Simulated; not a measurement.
# Bands by layer and vacuum level of monolayer T-SnO2

Wanted: the bands by layer, the work function or ionisation potential, and valence spectra of monolayer T-SnO2. Spin–orbit coupling is left out of the bands unless a step names it.

Calculated with an electronic-structure code; DFT, r2SCAN, plane-wave PAW, default files, scalar-relativistic.

## Step 1: The structure

The structure is hexagonal, space group P6_3/mmc (No. 194). The conventional cell has a = 3.231 Å, b = 3.231 Å, c = 10.791 Å, α = 90.00°, β = 90.00°, γ = 120.00°. Nearest to Sn lie 6 O at 2.12 Å. O has 3 Sn at 2.12 Å nearest. Farther neighbours and most contacts between anions are not listed.

## Step 2: The crystal that the slab is cut from

The crystal itself, as given and without relaxation, is the reference for what the surface changes.

The input, input.yaml:

```yaml
crystal:
  lattice:
    - [3.2305756168, 0.0, 0.0]
    - [-1.6152878084, 2.797760553, 0.0]
    - [0.0, 0.0, 10.790562]
  atoms:
    - { symbol: Sn, position: [0.0, 0.0, 0.0] }
    - { symbol: Sn, position: [0.0, 0.0, 0.5] }
    - { symbol: O, position: [0.3333333333, 0.6666666667, 0.905862] }
    - { symbol: O, position: [0.3333333333, 0.6666666667, 0.594138] }
    - { symbol: O, position: [0.6666666667, 0.3333333333, 0.094138] }
    - { symbol: O, position: [0.6666666667, 0.3333333333, 0.405862] }
kpoints:
  mp_grid: { grid: [12, 12, 4] }
scf:
  occupations: { method: fermi_dirac, width: 0.02 }
  n_extra_bands: 12
hamiltonian:
  xc: r2scan
  pseudopotentials: { kind: paw }
output:
  forces: true
  stress: true
  efg: { contact_densities: true }
  dos:
    projected: true
    de: 0.05
    e_range: [-30, 12]
    nscf_kmesh: { grid: [18, 18, 4] }
```

Command:

```
$ dft run input.yaml --threads 2 --pin off --max-ram 4096MiB --backend cpu --events-out ev --progress --plain --runs-dir out
```

Numbers of over 12 decimals in the logs are rounded to 6 here.

The program printed:

```text
scf.n_extra_bands = 12 over 26 filled bands (N_el = 52.0): the run solves 38 bands
Sn: output.efg is read without spin–orbit coupling, which moves field gradients at and beside such atoms by some per cent and up to a factor of two; PAW files take it under magnetization.noncollinear and magnetization.spin_orbit
Engine: dft, aarch64-unknown-linux-gnu
Pseudopotentials: kind: paw
Pseudopotential: Sn, paw, valence charge 14, recommended cutoff 500 eV (meta_gga), Sn.paw
Pseudopotential: O, paw, valence charge 6, recommended cutoff 500 eV (meta_gga), O.paw
Functional definition: r2SCAN
  parameter k0 = 0.174
  parameter k1 = 0.065
  parameter a1 = 4.9479
  exchange = r2scan_x(k0 = k0, k1 = k1, a1 = a1)
  correlation = r2scan_c
Crystal: 6 atoms, lattice volume = 97.529 Å³
Basis set: ecut = 500 eV, 2445 PW (Γ), exchange–correlation on 96×96×320 points (64 copies of the dense FFT grid, shifted against one another)
Bands: 38, of which v1, the nominal top of the filled ones, is band 26 counted from 1 (25 counted from 0)
Symmetry: 24 space group operations
Space group: P63/mmc (ITA 194), of the structure as read, at distance tolerance 4.6e-5 Å
k-points: 57 of 576
Non-local potential: Sn, projectors of the file, l = 0: 2, l = 1: 2, l = 2: 2, l = 3: 2
Non-local potential: O, projectors of the file, l = 0: 2, l = 1: 2, l = 2: 1
PAW form: soft (Blöchl's): semilocal exchange-correlation on the pseudo side does not see the compensation charge
PAW frozen core: Sn, regenerated for the run's functional (the file was generated under x = pbe(κ = 0.804, μ = 0.219515), c = pbe(β = 0.066725))
PAW frozen core: O, regenerated for the run's functional (the file was generated under x = pbe(κ = 0.804, μ = 0.219515), c = pbe(β = 0.066725))
PAW one-centre angular grid: Sn, 590 points (default); XC on 249 of its mesh's 2787 points in the sphere
PAW one-centre angular grid: O, 302 points (default); XC on 160 Gauss nodes
Initial density: superposition of atomic densities (neutral atoms: chi_scale 0, normalization atom), corrected by the library's trained network
Initial wavefunctions: pseudopotential atomic-orbital guess
Functional: x = r2scan, c = r2scan; τ floored in thin density (d = 2e-4 eV/Å³)
SCF iter   1: F=—  HF=-14350.811993 eV  |F-HF|=—  |Δ(HF+E_count)|=         —  Δρ=9.24e-3  dr2=7.41e-2  dr2_τ=2.23e-1  ethr=1.77e-3  ⟨swp⟩=6.4  Hψ=10126  notcnv=0  defer=63
preconditioner: auto → Resta (q_TF=auto, 2.457 Å⁻¹)  ε∞=2.5  [insulator: Δε(μ)=2.690 eV  Ē_g=22.127 eV  σ=0.020 eV  W_gap=1.00  n_scr=26 (ndim 8)  ℏωp=27.1 eV  f_vac=0.255  D(μ)=0.00/eV (n_scr^D=0)  ε∞_Penn≈2.5]
SCF iter   2: F=—  HF=-14350.919091 eV  |F-HF|=—  |Δ(HF+E_count)|=   1.07e-1  Δρ=5.19e-3  dr2=1.57e-2  dr2_τ=1.44e-3  ethr=1.42e-4  ⟨swp⟩=2.9  Hψ=3936  notcnv=0  defer=410
SCF iter   3: F=—  HF=-14350.917708 eV  |F-HF|=—  |Δ(HF+E_count)|=   1.38e-3  Δρ=1.14e-3  dr2=1.33e-3  dr2_τ=1.79e-4  ethr=3.01e-5  ⟨swp⟩=2.9  Hψ=2680  notcnv=0  defer=410
SCF iter   4: F=—  HF=-14350.917599 eV  |F-HF|=—  |Δ(HF+E_count)|=   1.09e-4  Δρ=2.94e-4  dr2=6.78e-5  dr2_τ=5.74e-6  ethr=2.56e-6  ⟨swp⟩=2.0  Hψ=2682  notcnv=0  defer=410
SCF iter   5: F=—  HF=-14350.917613 eV  |F-HF|=—  |Δ(HF+E_count)|=   1.41e-5  Δρ=9.26e-5  dr2=1.25e-5  dr2_τ=6.00e-7  ethr=1.30e-7  ⟨swp⟩=2.0  Hψ=2540  notcnv=0  defer=410
SCF iter   6: F=—  HF=-14350.917613 eV  |F-HF|=—  |Δ(HF+E_count)|=   2.38e-7  Δρ=3.86e-5  dr2=1.99e-6  dr2_τ=4.63e-8  ethr=2.39e-8  ⟨swp⟩=2.9  Hψ=3125  notcnv=0  defer=410
SCF iter   7: F=-14350.917613 eV  HF=-14350.917613 eV  |F-HF|=1.64e-8  |Δ(HF+E_count)|=   1.66e-8  Δρ=4.86e-6  dr2=3.46e-8  dr2_τ=9.78e-10  ethr=1.92e-10  ⟨swp⟩=10.5  Hψ=13037  notcnv=0
SCF 1 converged in 7 iterations: F = -14350.917613 eV  dr2 = 3.46e-8
  greatest PAW one-centre occupation: 0.995 electrons in one spin orbital (limit 2), on the Sn atom at site 1 (counted from 0), in its partial waves of l = 2
NSCF: frozen V_eff on 111 k-points
SCF converged after 7 iterations
Free energy (F): -14350.917613 eV
Harris-Foulkes:  -14350.917613 eV  (|F-HF|=1.64e-8)
Internal energy: -14350.917613 eV  (E = F + TS)
E sigma→0 (E₀):  -14350.917613 eV
Fermi energy:    5.492423 eV
--- Per-component energies (eV) ---
  E_band       = -385.976625
  E_kinetic    = 1077.143202
  E_local      = -4924.290896  (includes V_loc(G=0)·N_el)
  E_nonlocal   = 129.494747
  E_hartree    = 2411.623329
  E_xc         = -1034.825771
  E_vxc        = -622.329553  (∫ρ·V_xc dr)
  E_paw        = -8980.631585  (= ΣΔE_a)
  E_vpaw       = -909.540661  (= ΣTr[D̂ρ^β])
  E_aug_tail   = 0.003896  (compensation charges beyond the density's cutoff)
  E_vtau       = 40.289691  (kinetic-family band-sum trace: ∫τ·v_τ [+ j·A + Jᵃ·Aᵃ] dr)
  E_ewald      = -3030.777412
  E_core_change = 1.342876  (= ΣΔE_core)
  E_smearing   = -0.000000  (= −TS)
  E_closure    = -0.000000  (closes the sum)
  Σ components = -14350.917613   (vs F -14350.917613, Δ=0.00e0)
--- Forces (eV/Å), atoms counted from 1 ---
  atom   1  Sn    -0.00000000    -0.00000000     0.00000000
  atom   2  Sn    -0.00000000     0.00000000     0.00000000
  atom   3  O     -0.00000000     0.00000000     0.63055889
  atom   4  O      0.00000000     0.00000000    -0.63055889
  atom   5  O      0.00000000    -0.00000000    -0.63055889
  atom   6  O      0.00000000    -0.00000000     0.63055889
  max |Σ_I F_I| component: 9.25e-18 eV/Å
--- Stress (GPa, compression-positive) ---
       -7.184912       0.000000       0.000000
        0.000000      -7.184912       0.000000
        0.000000       0.000000      -3.913137
  P = ⅓ Tr σ = -6.0943 GPa (-60.943 kbar)
--- PAW observables at the nuclei: V_zz in 10²¹ V/m², potentials from the cell's mean, atoms counted from 1 ---
  atom   1  Sn V_zz =   +12.077203   η = 0.0000   by run symmetry: allowed
            electrostatic potential = -8169.223167 V   contact ρ = 1235458.760499 e/Å³
  atom   2  Sn V_zz =   +12.077203   η = 0.0000   by run symmetry: allowed
            electrostatic potential = -8169.223167 V   contact ρ = 1235458.760499 e/Å³
  atom   3  O  V_zz =    -6.801994   η = 0.0000   by run symmetry: allowed
            electrostatic potential = -622.027274 V   contact ρ = 2153.998903 e/Å³
  atom   4  O  V_zz =    -6.801994   η = 0.0000   by run symmetry: allowed
            electrostatic potential = -622.027274 V   contact ρ = 2153.998903 e/Å³
  atom   5  O  V_zz =    -6.801994   η = 0.0000   by run symmetry: allowed
            electrostatic potential = -622.027274 V   contact ρ = 2153.998903 e/Å³
  atom   6  O  V_zz =    -6.801994   η = 0.0000   by run symmetry: allowed
            electrostatic potential = -622.027274 V   contact ρ = 2153.998903 e/Å³
--- Band table (eV; the first three rows and the last of 57) ---
  k-point 0: bands = [... 22 lower, 3.2801, 3.3038, 3.3038, 3.7642, 6.7628, 7.4863, 10.2177, 10.6521, ... 8 higher]
  k-point 1: bands = [... 22 lower, 3.2838, 3.3004, 3.3004, 3.6704, 6.8720, 7.3803, 10.2869, 10.5924, ... 8 higher]
  k-point 2: bands = [... 22 lower, 3.2923, 3.2923, 3.4548, 3.4548, 7.1277, 7.1277, 10.4442, 10.4442, ... 8 higher]
  k-point 56: bands = [... 22 lower, 3.7499, 3.7499, 3.9678, 3.9678, 10.8997, 10.8997, 14.5008, 14.5008, ... 8 higher]
```

The job ended after 24 s (2 threads of Arm Neoverse V2, shared host; peak memory 0.66 GiB; 47 s of CPU time).

The column dr2 measures how far the density is from self-consistency, as an energy; F and HF (Harris–Foulkes) agree once it is small.

Numbers from this step:

```yaml
free_energy: -14350.9176 eV
fermi_energy: 5.492 eV
symmetry_operations: 24
pressure: -6.094 GPa
gap_on_the_k_mesh: 2.609 eV
zero_of_energy: valence-band maximum
share_of_occupied_states_in_no_projected_shell: 0.0053 of the occupied states in the window
```

The DOS has structure finer than the step of the table below, so its rows give means over 1 eV, whole bins alone (the curve runs from -22.8 to 13.1 eV). Peaks (eV: height): total -21.1: 11.2, -20.3: 56.2, -16.1: 9.41, -0.6: 14.8; O 2p -3.9: 5.14, -1.5: 6.73, -0.6: 14.4, -0.1: 10.3; Sn 5p -3.9: 1.43, 8.3: 1.75, 10.6: 2.22, 12.8: 2.39; Sn 5s -18.7: 0.479, -6.3: 2.35, 5.9: 1.89; O 2s -21.1: 1.80, -17.8: 2.59, -16.1: 7.09.

DOS against E, zero at the valence-band maximum; means over each step; values in states/eV/cell:

```csv
E (eV),total,O 2p,Sn 5p,Sn 5s,O 2s,Sn 4d
-22,0,0,0,0,0,0
-21,5.55,0.0674,0.0678,0.0277,0.700,4.69
-20,14.4,0.0787,0.0354,0.0103,0.0955,14.2
-19,0.550,0.00747,0.0406,0.103,0.329,0.0678
-18,2.54,0.0352,0.462,0.154,1.72,0.158
-17,1.71,0.0126,0.248,0.00884,1.27,0.163
-16,3.20,0.0138,0.172,0.0382,2.41,0.554
-15,0,0,0,0,0,0
-14,0,0,0,0,0,0
-13,0,0,0,0,0,0
-12,0,0,0,0,0,0
-11,0,0,0,0,0,0
-10,0,0,0,0,0,0
-9,0,0,0,0,0,0
-8,0,0,0,0,0,0
-7,0,0,0,0,0,0
-6,2.45,1.35,0.00335,0.965,0.105,0.00779
-5,0.963,0.536,0.00167,0.305,0.111,0.00232
-4,3.45,2.43,0.633,0.139,0.196,0.0134
-3,3.57,2.86,0.565,0.0108,0.0822,0.0165
-2,3.18,2.77,0.306,0.00759,0.0438,0.0141
-1,5.94,5.63,0.141,0.00482,0.0334,0.0547
0,4.44,4.33,0.0158,0.00421,0.00950,0.0240
1,0,0,0,0,0,0
2,0,0,0,0,0,0
3,0.149,0.0486,0.00524,0.0710,0.0196,1.7e-4
4,0.435,0.161,0.0251,0.188,0.0509,3.5e-4
5,0.800,0.325,0.0394,0.350,0.0676,5.0e-4
6,2.35,0.954,0.0771,1.15,0.0716,0.00113
7,0.946,0.215,0.433,0.192,0.0766,5.8e-4
8,1.88,0.156,1.40,0.0233,0.210,9.1e-4
9,1.19,0.143,0.846,0.0206,0.0998,6.3e-4
10,2.59,0.395,1.63,0.115,0.122,0.00133
11,1.83,0.305,1.00,0.0231,0.0477,5.1e-4
12,4.30,0.336,1.26,0.0244,0.0337,3.9e-4
```

Maxima picked by a test of local sharpness, so broad peaks and shoulders can be missing; peaks within 0.45 eV of a curve's cut are left out. Valence peaks, by row:

```csv
photon energy (eV),binding energy (eV),height (% of the maximum within 13 eV),main shell,its share (%)
60,20.31,249.2,Sn 4d,99.03
60,16.16,25.5,Sn 4d,60.49
60,6.156,15.06,O 2p,87.65
60,3.906,30.97,O 2p,92.99
60,3.006,30.3,O 2p,95.62
60,1.406,48.92,O 2p,97.04
60,0.5563,100,O 2p,96.79
60,0.1563,78.6,O 2p,98.09
400,20.31,798.8,Sn 4d,97.69
400,16.16,147.4,O 2s,65.87
400,6.156,31.65,O 2p,38.31
400,3.906,46.47,O 2p,56.93
400,3.006,37.34,O 2p,71.28
400,1.406,52.95,O 2p,82.37
400,0.5563,100,O 2p,88.92
400,0.1563,76.79,O 2p,92.24
1487,20.31,3248,Sn 4d,98.68
1487,16.16,425,O 2s,50.55
1487,6.156,100,Sn 5s,73.17
1487,3.906,90.97,Sn 5p,35.95
1487,3.056,59.42,Sn 5p,41.78
1487,1.406,55.62,O 2p,35.48
1487,0.5563,85.44,Sn 4d,47.29
5415,20.31,758.3,Sn 4d,97.52
5415,16.16,136,O 2s,59.39
5415,6.156,100,Sn 5s,92.62
5415,3.956,52.55,Sn 5p,48.21
5415,1.456,19.81,Sn 5p,52.9
5415,0.6063,16.01,Sn 4d,59.78
```

The spectra weight each projected shell by its atomic cross section (Dirac–Hartree–Slater) and angular factor, for linear light with the analyser at 10° from the polarisation. Broadening, on top of any smearing of the DOS itself: a Gaussian of 0.1 eV and a Lorentzian of 0.1 eV plus 0.05 times the binding energy (full widths), Fermi edge at 300 K. Curves are cut 10 eV under the photon energy, above any shell that the free atom's threshold puts out of reach, or at the lower edge of the window: 22.8 eV at 60 eV, 22.8 eV at 400 eV, 22.8 eV at 1486.7 eV and 22.8 eV at 5414.7 eV. Dipole terms alone, which is rough above 3 keV; no background, satellites or final-state effects.

How the area divides among the shells (%):

```csv
shell,60 eV,400 eV,1486.7 eV,5414.7 eV
Sn 5s,0.1,1.0,1.7,7.9
Sn 5p,0.1,0.7,1.4,4.1
Sn 4d,69.5,74.2,85.8,73.5
O 2s,4.9,16.3,10.2,14.2
O 2p,25.3,7.8,1.0,0.3
```

Cross sections used, in Mb an electron:

```csv
shell,60 eV,400 eV,1486.7 eV,5414.7 eV
Sn 5s,0.050,0.0053,6.1e-4,5.4e-5
Sn 5p,0.028,0.0029,3.7e-4,2.2e-5
Sn 4d,4.0,0.054,0.0037,7.0e-5
O 2s,0.41,0.023,9.4e-4,2.4e-5
O 2p,0.89,0.0053,6.3e-5,4.6e-7
```

## Step 3: Relaxation

System of this step: SnO2. The cell holds 3 atoms: 2 O and 1 Sn. Its edges and angles: a = 3.231 Å, b = 3.231 Å, c = 17.032 Å, α = 90.0°, β = 90.0°, γ = 120.0°. It derives from SnO2. How the cell was made: sheets cut from a layered crystal; 1 sheet. Regions: L1, 1 atom (1 O); L2, 1 atom (1 Sn); L3, 1 atom (1 O). Vacuum lies along c.

Levels and vacuum steps follow bond lengths, so the atoms are relaxed first. A dispersion term is on.

The input, input.yaml:

```yaml
crystal:
  lattice:
    - [3.230575617, 0.0, 0.0]
    - [-1.615287808, 2.797760553, 0.0]
    - [0.0, 0.0, 17.0316038511]
  atoms:
    - { symbol: O, position: [0.333333333, 0.666666667, 0.559642177] }
    - { symbol: Sn, position: [0.0, 0.0, 0.5] }
    - { symbol: O, position: [0.666666667, 0.333333333, 0.440357823] }
kpoints:
  mp_grid: { grid: [6, 6, 1] }
scf:
  occupations: { method: fermi_dirac, width: 0.02 }
  n_extra_bands: 8
hamiltonian:
  xc: r2scan
  pseudopotentials: { kind: paw }
  dispersion: d3bj
output:
  forces: true
  write_potential: true
  volumetric_format: []
relax:
  f_tol: 0.03
  max_steps: 45
```

The program printed:

```text
Warning: the engine holds no damping parameters fitted to this dispersion correction and functional, so the run takes those fitted to r2scan beside the three-body term, which d3bj leaves out (hamiltonian.dispersion, under Limitations)
[...]
Crystal: 3 atoms, lattice volume = 153.938 Å³
Basis set: ecut = 500 eV, 3885 PW (Γ), exchange–correlation on 96×96×500 points (64 copies of the dense FFT grid, shifted against one another)
Bands: 21, of which v1, the nominal top of the filled ones, is band 13 counted from 1 (12 counted from 0)
Symmetry: 12 space group operations
[...]
k-points: 7 of 36
[...]
SCF iter   1: F=—  HF=-7175.542496 eV  |F-HF|=—  |Δ(HF+E_count)|=         —  Δρ=5.00e-3  dr2=3.06e-2  dr2_τ=1.10e-1  ethr=1.77e-3  ⟨swp⟩=8.4  Hψ=906  notcnv=0  defer=1
[...]
SCF iter   6: F=-7175.589912 eV  HF=-7175.589912 eV  |F-HF|=1.40e-8  |Δ(HF+E_count)|=   1.34e-6  Δρ=5.00e-6  dr2=3.33e-8  dr2_τ=4.28e-9  ethr=3.53e-9  ⟨swp⟩=9.1  Hψ=1043  notcnv=0
SCF 1 converged in 6 iterations: F = -7175.589912 eV  dr2 = 3.33e-8
[...]
relax step   1: F+E_penalty+E_count = -7175.58991175 eV  Δ(F+E_penalty+E_count) = +0.000e0 eV  max|allowed force component| = 6.270e-1 eV/Å  Δτ_max = 0.0000 Å  (6 SCF iters, dr2 threshold 2.25e-5 eV, accepted)
[...]
iter 1 solved again at ethr=1.45e-4 eV; its pass at ethr=3.10e-3 eV (dr2=3.78e-2 eV) is discarded
[...]
SCF iter   6: F=-7175.616699 eV  HF=-7175.616699 eV  |F-HF|=1.05e-7  |Δ(HF+E_count)|=   8.03e-6  Δρ=2.06e-5  dr2=1.52e-7  dr2_τ=2.28e-8  ethr=2.72e-8  ⟨swp⟩=12.0  Hψ=992  notcnv=0
SCF 2 converged in 6 iterations: F = -7175.616699 eV  dr2 = 1.52e-7
[...]
relax step   2: F+E_penalty+E_count = -7175.61669871 eV  Δ(F+E_penalty+E_count) = -2.679e-2 eV  max|allowed force component| = 1.188e-1 eV/Å  Δτ_max = 0.0519 Å  (6 SCF iters, dr2 threshold 2.46e-5 eV, accepted)
SCF iter   1: F=—  HF=-7175.617412 eV  |F-HF|=—  |Δ(HF+E_count)|=         —  Δρ=7.63e-4  dr2=7.21e-4  dr2_τ=5.51e-3  ethr=3.51e-5  ⟨swp⟩=3.0  Hψ=386  notcnv=0  defer=16
[...]
SCF iter   5: F=-7175.617647 eV  HF=-7175.617647 eV  |F-HF|=4.20e-8  |Δ(HF+E_count)|=   1.82e-6  Δρ=1.12e-5  dr2=4.47e-8  dr2_τ=7.35e-9  ethr=3.85e-10  ⟨swp⟩=9.4  Hψ=1017  notcnv=0
SCF 3 converged in 5 iterations: F = -7175.617647 eV  dr2 = 4.47e-8
relax step   3: F+E_penalty+E_count = -7175.61764692 eV  Δ(F+E_penalty+E_count) = -9.482e-4 eV  max|allowed force component| = 6.299e-5 eV/Å  Δτ_max = 0.0080 Å  (5 SCF iters, accepted)
NSCF: frozen V_eff on 7 k-points
the band table was solved once a step of the walk had ended and its energy, with any forces and stress, was formed, with the checks that follow a solve (1318 applications of the Hamiltonian). They found nothing against the state; the energy, forces and stress were not computed again (output.eigenvalues in the input reference)
[...]
SCF iter   2: F=-7175.617647 eV  HF=-7175.617647 eV  |F-HF|=1.11e-8  |Δ(HF+E_count)|=   3.33e-8  Δρ=5.69e-6  dr2=1.10e-8  dr2_τ=1.88e-9  ethr=1.72e-10  ⟨swp⟩=9.6  Hψ=790  notcnv=0
SCF 4 converged in 2 iterations: F = -7175.617647 eV  dr2 = 1.10e-8
[...]
WARN: The output density's exchange-correlation potential varies sharply where the density is thin. Do not read a vacuum level from v_tot or v_xc, or from such a field of the output density. On a cell that repeats whose density bears no net charge and no dipole along the vacuum's axis use v_es (v_loc + v_h of the components); under efield.dipole_correction with no amplitude use v_es + v_field, which holds any externa [...]
SCF converged after 2 iterations
Free energy (F): -7175.617647 eV
[...]
Internal energy: -7175.617647 eV  (E = F + TS)
E sigma→0 (E₀):  -7175.617647 eV
Fermi energy:    -2.984351 eV
[...]
--- Forces (eV/Å), atoms counted from 1 ---
  atom   1  O      0.00000000    -0.00000000     0.00011469
  atom   2  Sn     0.00000000     0.00000000     0.00000000
  atom   3  O      0.00000000     0.00000000    -0.00011469
  max |Σ_I F_I| component: 9.25e-18 eV/Å
--- Band table (eV; the first three rows and the last of 7) ---
  k-point 0: bands = [... 9 lower, -5.8394, -5.4003, -5.4003, -5.2228, -1.4036, 1.9478, 3.9892, 4.2786, ... 4 higher]
  k-point 1: bands = [... 9 lower, -6.4697, -5.7789, -5.1339, -4.8338, -0.1961, 2.7238, 4.4506, 4.8432, ... 4 higher]
  k-point 2: bands = [... 9 lower, -7.2995, -5.8054, -4.9781, -4.7278, 1.3676, 3.4695, 5.5895, 6.2468, ... 4 higher]
  k-point 6: bands = [... 9 lower, -8.1851, -7.1191, -4.7047, -4.7047, 2.5871, 5.9453, 7.0440, 7.0440, ... 4 higher]
--- Relaxed structure (3 steps of the walk, 3 accepted, 0 SCFs on fresh bases) ---
  F+E_penalty+E_count = -7175.61764692 eV   max|allowed force component| = 6.299e-5 eV/Å
  atoms:
    - { symbol: O, position: [0.333333, 0.666667, 0.557067] }
    - { symbol: Sn, position: [0, 0, 0.500000] }
    - { symbol: O, position: [0.666667, 0.333333, 0.442933] }
```

The job ended after 8.1 s (2 threads; peak memory 0.65 GiB).

Relaxation path:

```csv
step,energy less that of the first step (eV),largest force component (eV/Å)
1,0.0000,0.6270
2,-0.0268,0.1188
3,-0.0277,0.0001
```

Forces are held to the 12 operations that the run works with; a distortion that breaks them can't arise in this run.

The atoms that moved most (Å):

```csv
atom,dx,dy,dz,length
O1,0.000,0.000,-0.044,0.044
O3,0.000,0.000,0.044,0.044
```

The relaxed structure:

```xyz
3
Lattice="3.2306 0.0000 0.0000 -1.6153 2.7978 0.0000 0.0000 0.0000 17.0316" Properties=species:S:1:pos:R:3
O     0.0000    1.8652    9.4878
Sn    0.0000    0.0000    8.5158
O     1.6153    0.9326    7.5439
```

A gap read on the k-mesh alone can miss the band edges.

Numbers from this step:

```
free energy                                                         : -7175.6176 eV
Fermi energy                                                        : -2.984 eV
symmetry operations                                                 : 12
gap on the k-mesh                                                   : 3.212 eV
ionisation potential, upper face                                    : 8.617 eV
upper vacuum level less the lowest empty level (Kohn–Sham affinity) : 5.405 eV
ionisation potential, lower face                                    : 8.617 eV
```

The relaxation ends 9.2 meV an atom lower, with a largest force component of 6.3e-5 eV/Å.

[end of part 1 of 3]

[Logs are printed without paths, hosts, clocks, repeated set-up lines and the standing remarks that a program may print on its own settings, such as how far it seeks lower states.]

[Hosts, paths, dates, database ids (printed as entryN), source tags and the programs' standing remarks are cut or masked in the printed files.]

[Maps of the electrostatic potential energy from the program leave out the sawtooth potential of an applied field or a dipole correction, so their vacuum need not be flat; work functions include it.]
